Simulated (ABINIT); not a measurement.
# CsPbCl3 (Pm-3m): Bethe-Salpeter spectra with ABINIT, part 2 of 4

How far does the k mesh set the exciton binding of CsPbCl3 (Pm-3m)?

ABINIT 10.8.3; PBE and many-body steps on it, plane waves. Known limits of the many-body steps: not at the basis limit; no spin-orbit coupling; coarse k mesh; bindings not settled in the k mesh.

So far. Step 5 (Dielectric constant by perturbation theory): The field response gives a mean ε∞ of 3.43, which the model screening below takes as its input. Step 6 (Excitons): The lowest state lies at 2.621 eV, 0.587 eV under the direct gap.

**7. Model screening**

Level of this step: Bethe-Salpeter equation on PBE with a scissors shift, plane waves, norm-conserving pseudopotentials (ABINIT).

The input, run.abi:

```
acell 3*1.0 Angstrom
rprim 
  5.605000000000 0.000000000000 0.000000000000
  0.000000000000 5.605000000000 0.000000000000
  0.000000000000 0.000000000000 5.605000000000
ntypat 3
znucl 55 82 17
natom 5
typat 1 2 3 3 3
xred 
  0.000000000000 0.000000000000 0.000000000000
  0.500000000000 0.500000000000 0.500000000000
  0.500000000000 0.500000000000 0.000000000000
  0.000000000000 0.500000000000 0.500000000000
  0.500000000000 0.000000000000 0.500000000000
pp_dirpath "pseudos"
pseudos "Cs.upf, Pb.upf, Cl.upf"
ecut 32
ngkpt 2 2 2
nshiftk 1
shiftk 0 0 0
kptopt 1
chksymbreak 0
istwfk *1
occopt 1
irdwfk 1
optdriver 99
bs_calctype 1
mbpt_sciss 1.276 eV
bs_loband 25
nband 29
bs_exchange_term 1
bs_coulomb_term 21
bs_coupling 0
bs_algorithm 1
bs_freq_mesh 0 6 0.05 eV
zcut 0.1 eV
ecuteps 3
ecutwfn 16
inclvkb 2
mdf_epsinf 3.43
irdden 1
indata_prefix "in"
outdata_prefix "out"
tmpdata_prefix "tmp"
```

The run is started by

```console
OMP_NUM_THREADS=1 mpirun -n 4 abinit run.abi > log
```

Numbers of over 12 decimals in the logs are rounded to 6 here.

The program printed:

```text
.Version 10.8.3 of ABINIT. v10.8.2 released Aug 2026.

 Symmetries : space group Pm -3 m (#221); Bravais cP (primitive cubic)
[... echo of the input left out ...]
== DATASET  1 ==================================================================
-   mpi_nproc: 4, omp_nthreads: 1 (-1 if OMP is not activated)

--- !DatasetInfo
iteration_state: {dtset: 1, }
dimensions: {natom: 5, nkpt: 4, mband: 29, nsppol: 1, nspinor: 1, nspden: 1, mpw: 3695, }
cutoff_energies: {ecut:  16.0, pawecutdg:  -1.0, }
electrons: {nelect:   5.20000000E+01, charge:   0.00000000E+00, occopt:   1.00000000E+00, tsmear:   1.00000000E-02, }

 Exciton: Calculation of dielectric properties by solving the Bethe-Salpeter equation
 in frequency domain and reciprocal space on a transitions basis set.
 Based on a program developed by L. Reining, V. Olevano, F. Sottile,
 S. Albrecht, and G. Onida. Incorporated in ABINIT by M. Giantomassi.

.Using double precision arithmetic ; gwpc =  8

[... cell and pseudopotentials left out ...]
--------------------------------------------------------------------------------

 ==== K-mesh for the wavefunctions ====
 Number of points in the irreducible wedge :     4
[... list of points left out ...]
 Together with 48 symmetry operations and time-reversal symmetry
 yields     8 points in the full Brillouin Zone.

 ==== Q-mesh for the screening function ====
 Number of points in the irreducible wedge :     4
[... list of points left out ...]
 Together with 48 symmetry operations and time-reversal symmetry
 yields     8 points in the full Brillouin Zone.

 vcoul_init : cutoff-mode = AUXILIARY_FUNCTION
 q-points for optical limit:   1
     1)      0.000010    0.000020    0.000030
 setmesh: FFT mesh size selected  =    27x   27x   27
          total number of points  =        19683
[...]
q = (  0.000000  0.000000  1.685756) [r.l.u.]
 Number of electrons calculated from density =   51.9563; Expected =   52.0000
 average of density, n =  0.043723
 r_s =    1.7609
 omega_plasma =   20.1703 [eV]

. Writing resonant excitonic Hamiltonian on file out_BSR; file size=   0.00 [Gb].
 Direct diagonalization of the resonant excitonic Hamiltonian, Matrix size= 48
. Using LAPACK sequential version.
 Excitonic eigenvalues in eV up to n=   32
   2.21187   2.21187   2.21188   3.54774   3.54775   3.54787   3.72314   3.72325
   3.72332   4.44281   4.44814   4.45407   5.00738   5.00750   5.00752   5.06728
   5.06838   5.07564   5.09566   5.10274   5.10565   5.99471   5.99632   5.99824
   6.08807   6.08832   6.08854   6.23654   6.23660   6.73509   6.73718   6.73777

 First excitonic eigenvalue=    2.21 [eV]
 Last  excitonic eigenvalue=    8.20 [eV]

 GW  direct gap       3.21  0.00 [eV]
 EXC direct gap       2.21  0.00 [eV]
 EXC binding energy   1.00  0.00 [eV]

 Excitonic eigenvalues up to the GW energy gap [eV]
  1 (  2.21  0.00)
  2 (  2.21  0.00)
  3 (  2.21  0.00)

 Macroscopic dielectric function:
 omega [eV] <KS_RPA_nlf>  <GW_RPA_nlf>  <BSE>
   0.0000   5.8402   0.0000   4.2575   0.0000   5.8751   0.0000
   0.0500   5.8423   0.0084   4.2580   0.0022   5.8770   0.0076
   0.1000   5.8485   0.0168   4.2596   0.0043   5.8827   0.0152
[...]
0.4000   5.9774   0.0719   4.2922   0.0177   5.9993   0.0645
   0.4500   6.0156   0.0826   4.3016   0.0200   6.0335   0.0737

 Writing KS-RPA macroscopic dielectric function without local fields to file: out_RPA_NLF_MDF
 Writing GW-RPA macroscopic dielectric function without local fields to file: out_GW_NLF_MDF
 Writing EXC Macroscopic dielectric function to file: out_EXC_MDF

== END DATASET(S) ==============================================================
================================================================================

 -outvars: echo values of variables after computation  --------
           etotal      0.0000000000E+00
            nband          29
             nkpt           4
          spgroup         221
 [... the other variables as echoed above ...]

 Calculation completed.
```

Wall time 5 s (4 MPI ranks of Arm Neoverse V2, shared host); peak memory 0.47 GiB; 20 s of CPU time.

This step gave:

* direct gap of the transition levels: 3.208 eV
* transitions in the window: 48
* first strong exciton (over a fiftieth of the strongest listed): 2.212 eV
* lowest state: 2.212 eV
* binding of the lowest state below the direct gap: 0.9961 eV
* Coulomb term of one mesh cell: 1.063 eV

The binding is 0.94 times the screened Coulomb term of one mesh cell (1.06 eV), so it is not shown settled.

The lowest state lies at 2.212 eV, 0.996 eV under the direct gap.

The ε₂ has structure finer than the step of the table below, so its rows give means over 0.25 eV, whole bins alone (the curve runs from 0 to 5.95 eV). Peaks (eV: height): BSE 2.200: 34.3, 3.550: 23.2, 5.000: 8.27; no electron-hole interaction 3.200: 23.7, 4.600: 27.0; Kohn-Sham, no shift 1.950: 23.1, 3.350: 26.9, 4.700: 15.3.

Mean over the three Cartesian directions of q; broadening 0.1 eV; transition window only. Limits: finite bands, cutoff and mesh; no spin-orbit coupling; coarse k mesh; exciton not shown settled in the k mesh. Table of ε₂ by photon energy; means over each step:

```
photon energy (eV)     BSE  no electron-hole interaction  Kohn-Sham, no shift
              0.25  0.0391                        0.0109               0.0433
              0.50  0.0841                        0.0225               0.0949
              0.75   0.143                        0.0355                0.168
              1.00   0.232                        0.0511                0.291
              1.25   0.388                        0.0707                0.556
              1.50   0.724                        0.0974                 1.39
              1.75    1.74                         0.136                 7.39
              2.00    8.32                         0.197                 15.0
              2.25    23.6                         0.306                 2.74
              2.50    4.70                         0.542                 1.16
              2.75    1.60                          1.26                 1.19
              3.00    1.36                          5.95                 2.80
              3.25    3.13                          16.1                 16.1
              3.50    15.5                          3.23                 9.96
              3.75    6.14                          1.22                 1.95
              4.00    1.41                          1.16                 1.31
              4.25   0.995                          2.45                 1.53
              4.50    1.40                          14.1                 3.86
              4.75    1.67                          12.1                 10.8
              5.00    6.04                          2.18                 2.25
              5.25    1.87                          1.29                0.699
              5.50   0.506                          1.54                0.454
              5.75   0.316                          3.19                0.862
```

**8. Empty states on the mesh, 4×4×4 mesh, 38 bands**

This step: DFT, PBE, plane waves, norm-conserving pseudopotentials.

run.abi, as its differences from that of step 7:

```diff
@@ -18,3 +18,3 @@
 ecut 32
-ngkpt 2 2 2
+ngkpt 4 4 4
 nshiftk 1
@@ -23,21 +23,10 @@
 chksymbreak 0
+iscf -2
+irdden 1
 istwfk *1
-occopt 1
-irdwfk 1
-optdriver 99
-bs_calctype 1
-mbpt_sciss 1.276 eV
-bs_loband 25
-nband 29
-bs_exchange_term 1
-bs_coulomb_term 21
-bs_coupling 0
-bs_algorithm 1
-bs_freq_mesh 0 6 0.05 eV
-zcut 0.1 eV
-ecuteps 3
-ecutwfn 16
-inclvkb 2
-mdf_epsinf 3.43
-irdden 1
+nband 38
+nbdbuf 4
+tolwfr 1e-09
+nstep 60
+prtvol 0
 indata_prefix "in"
```

The program printed:

```text
.Version 10.8.3 of ABINIT. v10.8.2 released Aug 2026.

 Symmetries : space group Pm -3 m (#221); Bravais cP (primitive cubic)
[... echo of the input left out ...]
== DATASET  1 ==================================================================
-   mpi_nproc: 4, omp_nthreads: 1 (-1 if OMP is not activated)

--- !DatasetInfo
iteration_state: {dtset: 1, }
dimensions: {natom: 5, nkpt: 10, mband: 38, nsppol: 1, nspinor: 1, nspden: 1, mpw: 10315, }
cutoff_energies: {ecut:  32.0, pawecutdg:  -1.0, }
[...]
-0.14101   -0.06948   -0.06948   -0.06948    0.00536    0.00536    0.00536    0.00927
   0.00927    0.00927    0.22532    0.25983    0.25983    0.29325    0.29325    0.29325
   0.32954    0.32954    0.32954    0.40677    0.40677    0.40677
 prteigrs : prtvol=0 or 1, do not print more k-points.

== END DATASET(S) ==============================================================
================================================================================

 -outvars: echo values of variables after computation  --------
            nband          38
             nkpt          10
          spgroup         221
 [... the other variables as echoed above ...]

 Calculation completed.
```

It took 32 s on 4 MPI ranks; peak memory 0.37 GiB; 2.1 min of CPU time.

Numbers from this step:

| Item | Value |
| --- | --- |
| gap | 1.932 eV |
| k of the valence top | 0.5, 0.5, 0.5 |
| k of the conduction bottom | 0.5, 0.5, 0.5 |
| least direct gap | 1.932 eV |
| k points computed | 10 |
| lowest point of the top converged band, above the valence top | 6.155 eV |

On this mesh the gap is 1.932 eV.

**9. k mesh (4×4×4)**

This step: Bethe-Salpeter equation on PBE with a scissors shift, plane waves, norm-conserving pseudopotentials.

run.abi, as its differences from that of step 8:

```diff
@@ -23,10 +23,21 @@
 chksymbreak 0
-iscf -2
+istwfk *1
+occopt 1
+irdwfk 1
+optdriver 99
+bs_calctype 1
+mbpt_sciss 1.276 eV
+bs_loband 25
+nband 29
+bs_exchange_term 1
+bs_coulomb_term 21
+bs_coupling 0
+bs_algorithm 1
+bs_freq_mesh 0 6 0.05 eV
+zcut 0.1 eV
+ecuteps 3
+ecutwfn 16
+inclvkb 2
+mdf_epsinf 3.43
 irdden 1
-istwfk *1
-nband 38
-nbdbuf 4
-tolwfr 1e-09
-nstep 60
-prtvol 0
 indata_prefix "in"
```

The program printed:

```text
.Version 10.8.3 of ABINIT. v10.8.2 released Aug 2026.

 Symmetries : space group Pm -3 m (#221); Bravais cP (primitive cubic)
[... echo of the input left out ...]
== DATASET  1 ==================================================================
-   mpi_nproc: 4, omp_nthreads: 1 (-1 if OMP is not activated)

--- !DatasetInfo
iteration_state: {dtset: 1, }
dimensions: {natom: 5, nkpt: 10, mband: 29, nsppol: 1, nspinor: 1, nspden: 1, mpw: 3695, }
cutoff_energies: {ecut:  16.0, pawecutdg:  -1.0, }
electrons: {nelect:   5.20000000E+01, charge:   0.00000000E+00, occopt:   1.00000000E+00, tsmear:   1.00000000E-02, }

 Exciton: Calculation of dielectric properties by solving the Bethe-Salpeter equation
 in frequency domain and reciprocal space on a transitions basis set.
 Based on a program developed by L. Reining, V. Olevano, F. Sottile,
 S. Albrecht, and G. Onida. Incorporated in ABINIT by M. Giantomassi.

.Using double precision arithmetic ; gwpc =  8

[... cell and pseudopotentials left out ...]
--------------------------------------------------------------------------------

 ==== K-mesh for the wavefunctions ====
 Number of points in the irreducible wedge :    10
[... list of points left out ...]
 Together with 48 symmetry operations and time-reversal symmetry
 yields    64 points in the full Brillouin Zone.

 ==== Q-mesh for the screening function ====
 Number of points in the irreducible wedge :    10
[... list of points left out ...]
 Together with 48 symmetry operations and time-reversal symmetry
 yields    64 points in the full Brillouin Zone.

 vcoul_init : cutoff-mode = AUXILIARY_FUNCTION
 q-points for optical limit:   1
     1)      0.000010    0.000020    0.000030
 setmesh: FFT mesh size selected  =    27x   27x   27
[...]
q = (  0.000000  0.000000  1.685756) [r.l.u.]
 Number of electrons calculated from density =   51.9570; Expected =   52.0000
 average of density, n =  0.043724
 r_s =    1.7609
 omega_plasma =   20.1705 [eV]

. Writing resonant excitonic Hamiltonian on file out_BSR; file size=   0.00 [Gb].
 Direct diagonalization of the resonant excitonic Hamiltonian, Matrix size= 384
. Using LAPACK sequential version.
 Excitonic eigenvalues in eV up to n=   32
   2.67369   2.67434   2.67731   3.51529   3.52228   3.54620   3.58673   3.59195
   3.59490   3.59903   3.61131   3.61209   3.61268   3.61334   3.61374   4.07424
   4.07667   4.07944   4.10396   4.10645   4.10648   4.44440   4.44541   4.44638
   4.46350   4.46941   4.47999   4.50561   4.51476   4.51533   4.51585   4.51688

 First excitonic eigenvalue=    2.67 [eV]
 Last  excitonic eigenvalue=    8.61 [eV]

 GW  direct gap       3.21  0.00 [eV]
 EXC direct gap       2.67  0.00 [eV]
 EXC binding energy   0.53  0.00 [eV]

 Excitonic eigenvalues up to the GW energy gap [eV]
  1 (  2.67  0.00)
  2 (  2.67  0.00)
  3 (  2.68  0.00)

 Macroscopic dielectric function:
 omega [eV] <KS_RPA_nlf>  <GW_RPA_nlf>  <BSE>
   0.0000   3.0421   0.0000   2.4669   0.0000   2.7891   0.0000
   0.0500   3.0427   0.0023   2.4670   0.0007   2.7895   0.0014
   0.1000   3.0444   0.0045   2.4676   0.0014   2.7905   0.0027
[...]
0.4000   3.0788   0.0189   2.4785   0.0059   2.8110   0.0111
   0.4500   3.0889   0.0216   2.4816   0.0067   2.8169   0.0126

 Writing KS-RPA macroscopic dielectric function without local fields to file: out_RPA_NLF_MDF
 Writing GW-RPA macroscopic dielectric function without local fields to file: out_GW_NLF_MDF
 Writing EXC Macroscopic dielectric function to file: out_EXC_MDF

== END DATASET(S) ==============================================================
================================================================================

 -outvars: echo values of variables after computation  --------
           etotal      0.0000000000E+00
            nband          29
             nkpt          10
          spgroup         221
 [... the other variables as echoed above ...]

 Calculation completed.
```

Elapsed: 13 s, on 4 MPI ranks; peak memory 0.67 GiB; 53 s of CPU time.

Numbers from this step:

- direct gap of the transition levels: 3.208 eV
- transitions in the window: 384
- first strong exciton (over a fiftieth of the strongest listed): 2.674 eV
- lowest state: 2.674 eV
- binding of the lowest state below the direct gap: 0.5343 eV
- Coulomb term of one mesh cell: 0.5313 eV

The binding is 1.0 times the screened Coulomb term of one mesh cell (0.53 eV), so it is not shown settled.

The lowest state lies at 2.674 eV, 0.534 eV under the direct gap.

**10. Empty states on the mesh, 6×6×6 mesh, 38 bands**

This step: DFT, PBE, plane waves, norm-conserving pseudopotentials.

run.abi, as its differences from that of step 9:

```diff
@@ -18,3 +18,3 @@
 ecut 32
-ngkpt 4 4 4
+ngkpt 6 6 6
 nshiftk 1
@@ -23,21 +23,10 @@
 chksymbreak 0
+iscf -2
+irdden 1
 istwfk *1
-occopt 1
-irdwfk 1
-optdriver 99
-bs_calctype 1
-mbpt_sciss 1.276 eV
-bs_loband 25
-nband 29
-bs_exchange_term 1
-bs_coulomb_term 21
-bs_coupling 0
-bs_algorithm 1
-bs_freq_mesh 0 6 0.05 eV
-zcut 0.1 eV
-ecuteps 3
-ecutwfn 16
-inclvkb 2
-mdf_epsinf 3.43
-irdden 1
+nband 38
+nbdbuf 4
+tolwfr 1e-09
+nstep 60
+prtvol 0
 indata_prefix "in"
```

The program printed:

```text
.Version 10.8.3 of ABINIT. v10.8.2 released Aug 2026.

 Symmetries : space group Pm -3 m (#221); Bravais cP (primitive cubic)
[... echo of the input left out ...]
== DATASET  1 ==================================================================
-   mpi_nproc: 4, omp_nthreads: 1 (-1 if OMP is not activated)

--- !DatasetInfo
iteration_state: {dtset: 1, }
dimensions: {natom: 5, nkpt: 20, mband: 38, nsppol: 1, nspinor: 1, nspden: 1, mpw: 10323, }
cutoff_energies: {ecut:  32.0, pawecutdg:  -1.0, }
[...]
-0.14101   -0.06948   -0.06948   -0.06948    0.00536    0.00536    0.00536    0.00927
   0.00927    0.00927    0.22532    0.25983    0.25983    0.29325    0.29325    0.29325
   0.32954    0.32954    0.32954    0.40677    0.40677    0.40677
 prteigrs : prtvol=0 or 1, do not print more k-points.

== END DATASET(S) ==============================================================
================================================================================

 -outvars: echo values of variables after computation  --------
            nband          38
             nkpt          20
          spgroup         221
 [... the other variables as echoed above ...]

 Calculation completed.
```

Elapsed: 52 s, on 4 MPI ranks; peak memory 0.43 GiB; 3.4 min of CPU time.

This step gave:

* gap: 1.932 eV
* k of the valence top: 0.5, 0.5, 0.5
* k of the conduction bottom: 0.5, 0.5, 0.5
* least direct gap: 1.932 eV
* k points computed: 20
* lowest point of the top converged band, above the valence top: 5.828 eV

On this mesh the gap is 1.932 eV.

(Part 2 of 4 ends here.)

[Paths, hosts, dates, memory and timing lines, banners, echoed tables and standing remarks are left out of the program output.]

[Logs are printed without paths, hosts, clocks, repeated set-up lines and the standing remarks that a program may print on its own settings, such as how far it seeks lower states.]

[Runs of the session that timed out or met a known fault of the program may be left out.]

[Hosts, paths, dates, database ids (printed as entryN), source tags and the programs' standing remarks are cut or masked in the printed files.]

[G0W0 gaps are taken among the corrected bands and points alone; a level outside them can change the order at an edge.]

[Where the unnamed code stands beside ABINIT at settings called matched, ABINIT's density can come from a denser mesh and the files from another edition; pairs whose starting gaps differed by over 0.03 eV were left out, so agreement reads better than it is.]
